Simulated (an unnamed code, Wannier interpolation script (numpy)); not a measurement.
**Strain and the Hall conductivities of HfCo**

How sensitive is the Hall response of HfCo to the lattice?

Program: the unnamed code. Level of theory: PBE, plane waves, spinors with spin–orbit coupling; Wannier interpolation. Results are calculated unless marked as measured.

### Step 1. Set-up

It takes space group Pm-3m (No. 221, cubic). Conventional cell: a = 3.164 Å, b = 3.164 Å, c = 3.164 Å, α = 90.00°, β = 90.00°, γ = 90.00°. Hf has 8 Co at 2.74 Å nearest. Co has 8 Hf at 2.74 Å nearest. Farther neighbours are not listed.

Structure file:

```cif
data_structure
_symmetry_space_group_name_H-M 'P 1'
_symmetry_Int_Tables_number 1
_cell_length_a 3.1640
_cell_length_b 3.1640
_cell_length_c 3.1640
_cell_angle_alpha 90.000
_cell_angle_beta 90.000
_cell_angle_gamma 90.000
_cell_volume 31.67
loop_
_atom_site_label
_atom_site_type_symbol
_atom_site_fract_x
_atom_site_fract_y
_atom_site_fract_z
_atom_site_occupancy
Hf1 Hf 0.50000 0.50000 0.50000 1
Co2 Co 0.00000 0.00000 0.00000 1
```

The cell is taken from the Crystallography Open Database. 

### Step 2. The state with spin–orbit coupling, the unnamed code

Anomalous and spin Hall currents need spin–orbit coupling here, so the states are spinors from the start. The run fixes the density and the energy scale for the windows of the Wannier step. With the coupling on, the direction of the moments lowers the symmetry and decides which components may be finite. A path through the zone is solved too, as a test for the model.

Starting order: parallel moments, majority spin along (0.00, 0.00, 1.00).

File input.yaml:

```yaml
crystal:
  lattice:
    - [3.164, 0.0, 0.0]
    - [0.0, 3.164, 0.0]
    - [0.0, 0.0, 3.164]
  atoms:
    - { symbol: Hf, position: [0.5, 0.5, 0.5] }
    - { symbol: Co, position: [0.0, 0.0, 0.0], spin: 2.0, spin_axis: [0.0, 0.0, 1.0] }
kpoints:
  mp_grid: { grid: [7, 7, 7] }
  band_path:
    path:
      - [0.0, 0.0, 0.0]
      - [0.0, 0.5, 0.0]
      - [0.5, 0.5, 0.0]
      - [0.0, 0.0, 0.0]
      - [0.5, 0.5, 0.5]
      - [0.0, 0.5, 0.0]
    npoints: 15
scf:
  occupations: { method: fermi_dirac, width: 0.05 }
  n_extra_bands: 25
  max_iter: 120
hamiltonian:
  xc: pbe
  pseudopotentials: { kind: nc_fr }
magnetization:
  noncollinear: true
  spin_orbit: true
basis:
  ecutwfc: 1040.0
output:
  write_bands: true
  eigenvalues: true
checkpoint:
  write: ck
```

Run with:

```
dft run input.yaml --threads 2 --pin off --max-ram 5120MiB --backend cpu --events-out ev --progress --plain --runs-dir out
```

Numbers of over 12 decimals in the logs are rounded to 6 here.

Output:

```text
Warning: basis.ecutwfc = 1040 eV is below the records' recommended 1306.14654 eV, and the density's cutoff is lower with it unless basis.ecutrho_ratio is high enough to keep the records' density cutoff: compare with a run at a higher cutoff
scf.n_extra_bands = 25 over 29 filled bands (N_el = 29.0): the run solves 54 bands
Engine: dft, aarch64-unknown-linux-gnu
Pseudopotentials: kind: nc_fr
[...]
k-point 0: bands = [... 25 lower, 15.7974, 15.8476, 15.8886, 17.8022, 17.8022, 18.4432, 18.4433, 22.1844, ... 21 higher]
  k-point 1: bands = [... 25 lower, 15.7739, 15.8728, 15.9073, 17.6224, 17.8486, 18.1971, 18.5017, 20.8810, ... 21 higher]
  k-point 2: bands = [... 25 lower, 15.7366, 15.8585, 16.0492, 17.1322, 17.4467, 17.5036, 18.2184, 19.3915, ... 21 higher]
  k-point 39: bands = [... 25 lower, 15.1067, 15.2281, 15.2922, 15.8138, 15.8208, 17.1072, 17.1099, 22.2707, ... 21 higher]
[key lines of the parts left out:]
SCF converged after 17 iterations
Magnetization: |M| = 0.7862 μB,  M = (+0.0000, -0.0000, +0.7862) μB
Free energy (F): -5702.896373 eV
Fermi energy:    17.141914 eV
```

The job ended after 73 s (2 threads of Arm Neoverse V2, shared host; peak memory 0.69 GiB).

Numbers from this step:

* Fermi energy: 17.14 eV
* magnetization: 0.7862 μB

The run ends ferromagnetic, in the typed pattern.

The cutoff lies under the one recommended for these potentials, to save time; total energies need not be converged at it.

### Step 3. The Wannier set

The dense sums are done on a tight-binding model made from this coarse mesh. The frozen window covers the Fermi energy, where the model has to be best; the outer window reaches high to give the trial orbitals states to project on.

Trial orbitals: Hf 6s, Hf 6p, Hf 5d, Co 4s, Co 4p and Co 3d (36 spinor functions). The windows are counted from the Fermi energy of the run before: outer to 39.5 eV above it, frozen to 3.0 eV.

input.yaml, the sections that differ from step 2:

```yaml
kpoints:
  mp_grid: { grid: [7, 7, 7] }
checkpoint:
  read: ck
  post_process_only: true
output:
  wannier:
    kmesh: [4, 4, 4]
    projections:
      - { species: Hf, l: s, shell: 6 }
      - { species: Hf, l: p, shell: 6 }
      - { species: Hf, l: d, shell: 5 }
      - { species: Co, l: s, shell: 4 }
      - { species: Co, l: p, shell: 4 }
      - { species: Co, l: d, shell: 3 }
    seedname: w
    disentanglement: { window: [8.71, 56.59], frozen_window: [8.71, 20.14] }
# crystal, scf, hamiltonian, magnetization, basis: as in step 2
```

Output:

```text
[...]
Hf: the file doesn't list 6p, so it is added from the neutral free atom
Co: the file doesn't list 4p, so it is added from the neutral free atom
[...]
Crystal: 2 atoms, lattice volume = 31.674 Å³
Basis set: ecut = 1040 eV, 2469 PW (Γ)
Bands: 54, of which v1, the nominal top of the filled ones, is band 29 counted from 1 (28 counted from 0)
Symmetry: 8 space group operations + 8 with time reversal
[...]
--- Band table (eV; the first three rows and the last of 40) ---
  k-point 0: bands = [... 25 lower, 15.7974, 15.8476, 15.8886, 17.8022, 17.8022, 18.4432, 18.4433, 22.1844, ... 21 higher]
  k-point 1: bands = [... 25 lower, 15.7739, 15.8728, 15.9073, 17.6224, 17.8486, 18.1971, 18.5017, 20.8810, ... 21 higher]
  k-point 2: bands = [... 25 lower, 15.7366, 15.8585, 16.0492, 17.1322, 17.4467, 17.5036, 18.2184, 19.3915, ... 21 higher]
  k-point 39: bands = [... 25 lower, 15.1067, 15.2281, 15.2922, 15.8138, 15.8208, 17.1072, 17.1099, 22.2707, ... 21 higher]
[key lines of the parts left out:]
Magnetization: |M| = 0.7862 μB,  M = (-0.0000, -0.0000, +0.7862) μB
Free energy (F): -5702.896373 eV
Fermi energy:    17.141914 eV
```

The job ended after 2.2 min (2 threads; peak memory 1 GiB; 4.3 min of CPU time).

The run warns that some states missed the solver's threshold; the test on the path below shows whether that reached the model.

The run wrote the overlaps, projections and energies for the next step.

### Step 4. Berry-phase sums

Now the model is summed over the zone. Several meshes show the convergence; the finer ones use the symmetry of the state to skip equivalent points.

A script picks the subspace from the projections, lowers the spread by a short descent, and takes spin and orbital operators from the orthonormalised projections. Pairs of states closer than 0.02 eV are damped in the spin and orbital sums (the key broadening serves the optics alone). Meshes are rounded to multiples of the Wannier mesh, and the results are averaged over the point group, which imposes its zeros and equalities. The tops of the windows are set anew from the energies on the Wannier mesh. Vectors are given as (σ_yz, σ_zx, σ_xy). The axis is that of the majority spin, which the programs print as a positive magnetization (up less down electrons); the magnetic moment of electrons points against their spin, so papers that count along it give the other sign.

File berry.in:

```
seed = w
model = projections
fermi_energy = 17.14191
temperature = 200
threads = 2
electrons = 13
moments = 0.000 -0.000 -0.048  0.000 -0.000 0.860
meshes = 16 16 16  36 36 36  56 56 56
reduce_mesh = true
outer_window = 8.71 55.46
frozen_window = 8.71 20.14
subspace_iterations = 15
spread_steps = 150
start = atomic
broadening = 0.2
plane = -0.5 -0.0 -0.5  1 0 0  0 0 1
plane_points = 61
node_window = 0.2
node_mesh = 14
tight_binding_limit = true
bands_file = bands.tsv
path = 0 0 0  0 0.5 0  0.5 0.5 0  0 0 0  0.5 0.5 0.5  0 0.5 0
check_window = 1.5
```

Run with:

```
python berry.py berry.in
```

Output:

```text
Wannier interpolation of Berry-phase quantities

 bands 86, functions 36, k-points 64 (4 4 4), neighbours 6
 states in the outer window: 60 to 68; frozen: 16 to 22
 subspace: Omega_I = 29.6528 A^2 after 15 iterations; least singular value of the projections 4.45e-02; spread descent 30 steps; share on the trial orbitals 0.9888
 total spread 47.7687 A^2
   n      centre (A)                     spread (A^2)
   1    1.5820    1.5820    1.5820     1.6910
   2    1.5820    1.5820    1.5820     1.6897
   3    1.5820    1.5820    1.5820     2.2570
   4    1.5820    1.5820    1.5820     2.2581
   5    1.5820    1.5820    1.5820     2.2575
   6    1.5820    1.5820    1.5820     2.2586
[...]
sums are averaged over 16 operations of the point group (8 with time reversal)
 Fermi level of the model for 13 electrons at 200 K: 17.0994 eV (-42 meV from the typed one)

 bands on the path within 1.5 eV of the Fermi level: miss against the run's own, r.m.s. 16.8 meV, largest 99 meV (988 levels)
 model ready after 9 s

 anomalous Hall conductivity at the Fermi level (S/cm)
   mesh            T = 0: yz          zx          xy    |  T: yz          zx          xy       seconds   points summed
   16   16   16          0.0         0.0       778.8  |         0.0         0.0       588.1       5.5      4096
   36   36   36          0.0         0.0       545.9  |         0.0         0.0       478.6       6.0      4800
   56   56   56          0.0         0.0      1296.6  |         0.0         0.0       360.3      21.9     18432
 mesh 16 16 16: spin Hall z:xy x:yz y:zx     587.3     619.1     387.1; orbital    2740.1    2945.5    3250.4; Nernst   0.000   0.000  -1.229
 mesh 36 36 36: spin Hall z:xy x:yz y:zx     454.8     665.8     592.7; orbital    2468.8    2722.2    3203.2; Nernst   0.000   0.000  -3.283
 mesh 56 56 56: spin Hall z:xy x:yz y:zx     482.2     556.2     475.1; orbital    2815.6    3025.7    3088.0; Nernst   0.000   0.000  -0.977
 without the off-diagonal position elements, mesh 36 36 36, at T:         0.0         0.0       486.7
 largest part removed by the averaging on the shifted mesh 16 16 16 (noise of model and mesh): ahc 88, shc 99, ohc 210

 at the Fermi level, T = 200 K: states below 13.000, density of states 1.557 /eV a cell
 anomalous Nernst conductivity yz zx xy (A/(m K)):     0.000     0.000    -0.977
 plasma energies xx yy zz (eV):    4.497    4.497    4.519
 spin moment of the model (muB):    0.000    0.000    0.849
 orbital moment about the atoms (muB):   0.0000   0.0000   0.0738
 spin Hall conductivity ((hbar/e) S/cm); rows current, columns field
   x         0.0        0.0        0.0
             0.0        0.0      556.2
             0.0     -475.1        0.0
   y         0.0        0.0     -556.2
             0.0        0.0        0.0
           475.1        0.0        0.0
   z         0.0      482.2        0.0
          -482.2        0.0        0.0
             0.0        0.0        0.0
 orbital (atom-centred) Hall conductivity ((hbar/e) S/cm); rows current, columns field
   x         0.0        0.0        0.0
             0.0        0.0     3025.7
             0.0    -3088.0        0.0
   y         0.0        0.0    -3025.7
             0.0        0.0        0.0
          3088.0        0.0        0.0
   z         0.0     2815.6        0.0
         -2815.6        0.0        0.0
             0.0        0.0        0.0
[...]
curvature map on 61 x 61 points: largest |Omega| x y z (A^2)      106.3        0.0      114.4

 touching points of neighbouring bands within 0.2 eV: 40 found (7 s; the search isn't exhaustive)
    k (fractional)              lower band  E-EF (eV)  Chern number
  -0.4892  -0.4892  -0.5000       15      -0.086 line or unresolved
   0.4892   0.4892   0.5000       15      -0.086 line or unresolved
   0.3111   0.3111   0.3015       13       0.028 line or unresolved
  -0.1336   0.0135   0.5000       14      -0.030 line or unresolved
   0.0135  -0.1336   0.5000       14      -0.030 line or unresolved
  -0.5000   0.0000  -0.1341       14      -0.031 line or unresolved
   0.0000  -0.5000  -0.1341       14      -0.031 line or unresolved
   0.4517   0.1492   0.0000       14       0.100 line or unresolved
   0.1492   0.4518   0.0000       14       0.099 line or unresolved
  -0.1420  -0.4613   0.0000       14       0.043 line or unresolved
  -0.4613  -0.1420   0.0000       14       0.043 line or unresolved
  -0.5000  -0.3786   0.1697       14       0.044 line or unresolved
  -0.3786   0.5000   0.1697       14       0.044 line or unresolved
   0.2734   0.2377   0.5000       14       0.068 line or unresolved
   0.2377   0.2734  -0.5000       14       0.068 line or unresolved
   0.5000   0.1759   0.3684       14       0.046 line or unresolved
   0.1759   0.5000   0.3684       14       0.046 line or unresolved
   0.1097   0.1007  -0.5000       14       0.100 line or unresolved
   0.0000  -0.5000   0.1341       14      -0.031 line or unresolved
  -0.5000   0.0000   0.1341       14      -0.031 line or unresolved
   0.0482   0.1312   0.5000       14       0.017 line or unresolved
   0.1312   0.0482   0.5000       14       0.017 line or unresolved
   0.4917  -0.4139   0.0000       12      -0.012 line or unresolved
  -0.4139   0.4917   0.0000       12      -0.012 line or unresolved
  -0.4892   0.4892   0.5000       15      -0.086 line or unresolved
   0.4892  -0.4892   0.5000       15      -0.086 line or unresolved
   0.4997  -0.0742  -0.5000       12      -0.011 line or unresolved
  -0.0742   0.4997  -0.5000       12      -0.011 line or unresolved
   0.1546  -0.4961  -0.5000       14      -0.037 line or unresolved
  -0.4961   0.1546  -0.5000       14      -0.037 line or unresolved
   0.0738   0.4991   0.5000       12      -0.009 line or unresolved
   0.4991   0.0738  -0.5000       12      -0.009 line or unresolved
   0.2426  -0.2676   0.5000       14       0.069 line or unresolved
  -0.2676   0.2426   0.5000       14       0.069 line or unresolved
   0.5000   0.1759  -0.3684       14       0.046 line or unresolved
   0.1759   0.5000  -0.3684       14       0.046 line or unresolved
   0.4971  -0.1572  -0.5000       14      -0.060 line or unresolved
  -0.1572   0.4971  -0.5000       14      -0.060 line or unresolved
  -0.1759   0.5000  -0.3684       14       0.046 line or unresolved
   0.5000  -0.1759  -0.3684       14       0.046 line or unresolved

 done after 57 s
```

Wall time 57 s (2 threads); peak memory 0.34 GiB; 97 s of CPU time.

Counting electrons on the dense mesh moves the Fermi energy by -42 meV from the typed one; the mesh and smearing of the self-consistent run and the miss of the model all enter. All sums of the script use the moved value.

The model follows the run's bands within 1.5 eV of the Fermi energy to 17 meV r.m.s. and 99 meV at worst, inside the 50 and 400 meV that were set as limits.

On the meshes from coarse to fine the Hall conductivity along the spin axis at 200 K reads 588, 479 and 360 S/cm. The last step changes it by about 33 %, so the sum is not converged.

On the meshes from coarse to fine the spin Hall component z:xy at 200 K reads 587, 455 and 482 (hbar/e) S/cm. The last step changes it by about 6 %.

T = 200 K, mesh [56, 56, 56]. The anomalous Hall conductivity, xy by shift of the Fermi energy, zero at the neutral filling:

shift of the Fermi energy (eV), anomalous Hall conductivity, xy (S/cm) and a bar from the least value:
```
    -1.50        -43 #####################
    -1.35       -555 #############
    -1.20      -1362 
    -1.05       -744 ##########
    -0.95       -509 ##############
    -0.80       -423 ###############
    -0.65       -303 #################
    -0.50       -322 #################
    -0.35       -298 #################
    -0.20       -212 ###################
    -0.05        124 ########################
     0.00        360 ############################
     0.05        341 ############################
     0.20         81 #######################
     0.35        486 ##############################
     0.50        342 ############################
     0.65        336 ############################
     0.80        445 #############################
     0.95        482 ##############################
     1.05        226 ##########################
     1.20      -1120 ####
     1.35       -184 ###################
     1.50       -121 ####################
```

T = 200 K, mesh [56, 56, 56]. Spin Hall conductivity, z:xy against shift of the Fermi energy, zero at the neutral filling:

```tsv
shift of the Fermi energy (eV)	spin Hall conductivity, z:xy ((hbar/e) S/cm)
-1.50	137
-1.40	316
-1.30	283
-1.20	538
-1.10	508
-1.00	336
-0.90	255
-0.80	249
-0.65	267
-0.55	245
-0.45	235
-0.35	237
-0.25	252
-0.15	289
-0.05	382
0.00	482
0.05	470
0.15	388
0.25	360
0.35	414
0.45	369
0.55	278
0.65	140
0.80	-259
0.90	-436
1.00	-557
1.10	-696
1.20	-651
1.30	-521
1.40	-459
1.50	-488
```

### Step 5. The state with spin–orbit coupling, the unnamed code

The cell is changed (axial strain -0.040, counted from the unstrained cell), and the chain is run anew.

Starting order: parallel moments, majority spin along (0.00, 0.00, 1.00).

The cell differs from the one that the last finished run ended in (a 3.164 → 3.229 Å, b 3.164 → 3.229 Å, c 3.164 → 3.037 Å).

input.yaml, the sections that differ from step 3:

```yaml
crystal:
  lattice:
    - [3.22924398, 0.0, 0.0]
    - [0.0, 3.22924398, 0.0]
    - [0.0, 0.0, 3.03744]
  atoms:
    - { symbol: Hf, position: [0.5, 0.5, 0.5] }
    - { symbol: Co, position: [0.0, 0.0, 0.0], spin: 2.0, spin_axis: [0.0, 0.0, 1.0] }
kpoints:
  mp_grid: { grid: [7, 7, 7] }
  band_path:
    path:
      - [0.0, 0.0, 0.0]
      - [0.0, 0.5, 0.0]
      - [0.5, 0.5, 0.0]
      - [0.0, 0.0, 0.0]
      - [0.0, 0.0, 0.5]
      - [0.0, 0.5, 0.5]
    npoints: 15
output:
  write_bands: true
  eigenvalues: true
checkpoint:
  write: ck
# scf, hamiltonian, magnetization, basis: as in step 3
```

Run with:

```
dft run input.yaml --threads 2 --pin off --max-ram 5120MiB --backend cpu --events-out ev --progress --plain --runs-dir out
```

Output:

```text
[...]
Crystal: 2 atoms, lattice volume = 31.674 Å³
Basis set: ecut = 1040 eV, 2399 PW (Γ)
Bands: 54, of which v1, the nominal top of the filled ones, is band 29 counted from 1 (28 counted from 0)
Symmetry: 8 space group operations + 8 with time reversal
[...]
k-points: 40 of 343 (time reversal used)
[...]
k-point 0: bands = [... 25 lower, 15.6857, 15.9047, 15.9947, 17.5448, 18.0171, 18.1828, 18.6282, 22.0612, ... 21 higher]
  k-point 1: bands = [... 25 lower, 15.7599, 15.8450, 15.9425, 17.7499, 17.8492, 18.3777, 18.3933, 20.7049, ... 21 higher]
  k-point 2: bands = [... 25 lower, 15.7308, 15.8505, 15.9430, 17.3817, 17.7178, 17.7499, 18.4714, 19.0485, ... 21 higher]
  k-point 39: bands = [... 25 lower, 15.0981, 15.2320, 15.3387, 15.7621, 15.9222, 16.9869, 17.2083, 22.2552, ... 21 higher]
[key lines of the parts left out:]
SCF converged after 17 iterations
Magnetization: |M| = 0.7469 μB,  M = (-0.0000, +0.0000, +0.7469) μB
Free energy (F): -5702.861719 eV
Fermi energy:    17.074353 eV
```

Wall time 67 s (2 threads); peak memory 0.68 GiB; 2.2 min of CPU time.

Read from the output:

```
Fermi energy  : 17.07 eV
magnetization : 0.7469 μB
```

The run ends ferromagnetic, in the typed pattern.

### Step 6. The Wannier set

The Wannier step is made anew for this run.

Trial orbitals: Hf 6s, Hf 6p, Hf 5d, Co 4s, Co 4p and Co 3d (36 spinor functions). The windows are counted from the Fermi energy of the run before: outer to 39.5 eV above it, frozen to 3.0 eV.

input.yaml, the sections that differ from step 5:

```yaml
kpoints:
  mp_grid: { grid: [7, 7, 7] }
checkpoint:
  read: ck
  post_process_only: true
output:
  wannier:
    kmesh: [4, 4, 5]
    projections:
      - { species: Hf, l: s, shell: 6 }
      - { species: Hf, l: p, shell: 6 }
      - { species: Hf, l: d, shell: 5 }
      - { species: Co, l: s, shell: 4 }
      - { species: Co, l: p, shell: 4 }
      - { species: Co, l: d, shell: 3 }
    seedname: w
    disentanglement: { window: [8.7, 56.52], frozen_window: [8.7, 20.07] }
# crystal, scf, hamiltonian, magnetization, basis: as in step 5
```

Output:

```text
[...]
Hf: the file doesn't list 6p, so it is added from the neutral free atom
Co: the file doesn't list 4p, so it is added from the neutral free atom
[...]
Crystal: 2 atoms, lattice volume = 31.674 Å³
Basis set: ecut = 1040 eV, 2399 PW (Γ)
Bands: 54, of which v1, the nominal top of the filled ones, is band 29 counted from 1 (28 counted from 0)
Symmetry: 8 space group operations + 8 with time reversal
[...]
--- Band table (eV; the first three rows and the last of 40) ---
  k-point 0: bands = [... 25 lower, 15.6857, 15.9047, 15.9947, 17.5448, 18.0171, 18.1828, 18.6282, 22.0612, ... 21 higher]
  k-point 1: bands = [... 25 lower, 15.7599, 15.8450, 15.9425, 17.7499, 17.8492, 18.3777, 18.3933, 20.7049, ... 21 higher]
  k-point 2: bands = [... 25 lower, 15.7308, 15.8505, 15.9430, 17.3817, 17.7178, 17.7499, 18.4714, 19.0485, ... 21 higher]
  k-point 39: bands = [... 25 lower, 15.0981, 15.2320, 15.3387, 15.7621, 15.9222, 16.9869, 17.2083, 22.2552, ... 21 higher]
[key lines of the parts left out:]
Magnetization: |M| = 0.7469 μB,  M = (-0.0000, -0.0000, +0.7469) μB
Free energy (F): -5702.861719 eV
Fermi energy:    17.074353 eV
```

The job ended after 2.1 min (2 threads; peak memory 1.2 GiB; 4.3 min of CPU time).

The run warns that some states missed the solver's threshold; the test on the path below shows whether that reached the model.

The run wrote the overlaps, projections and energies for the next step.

[end of part 1 of 2]

[Logs and program files are shortened in this print: banners, set-up blocks, solver, clock and traceback lines can be left out without a mark of their own.]

[Logs are printed without paths, hosts, clocks, repeated set-up lines and the standing remarks that a program may print on its own settings, such as how far it seeks lower states.]

[Hosts, paths, dates, database ids (printed as entryN), source tags and the programs' standing remarks are cut or masked in the printed files.]

[Where a cell is said to come from a database of computed structures, the database is the Materials Project.]

[Lattice constants of own cells that a recipe calls measured were typed without a cited source.]
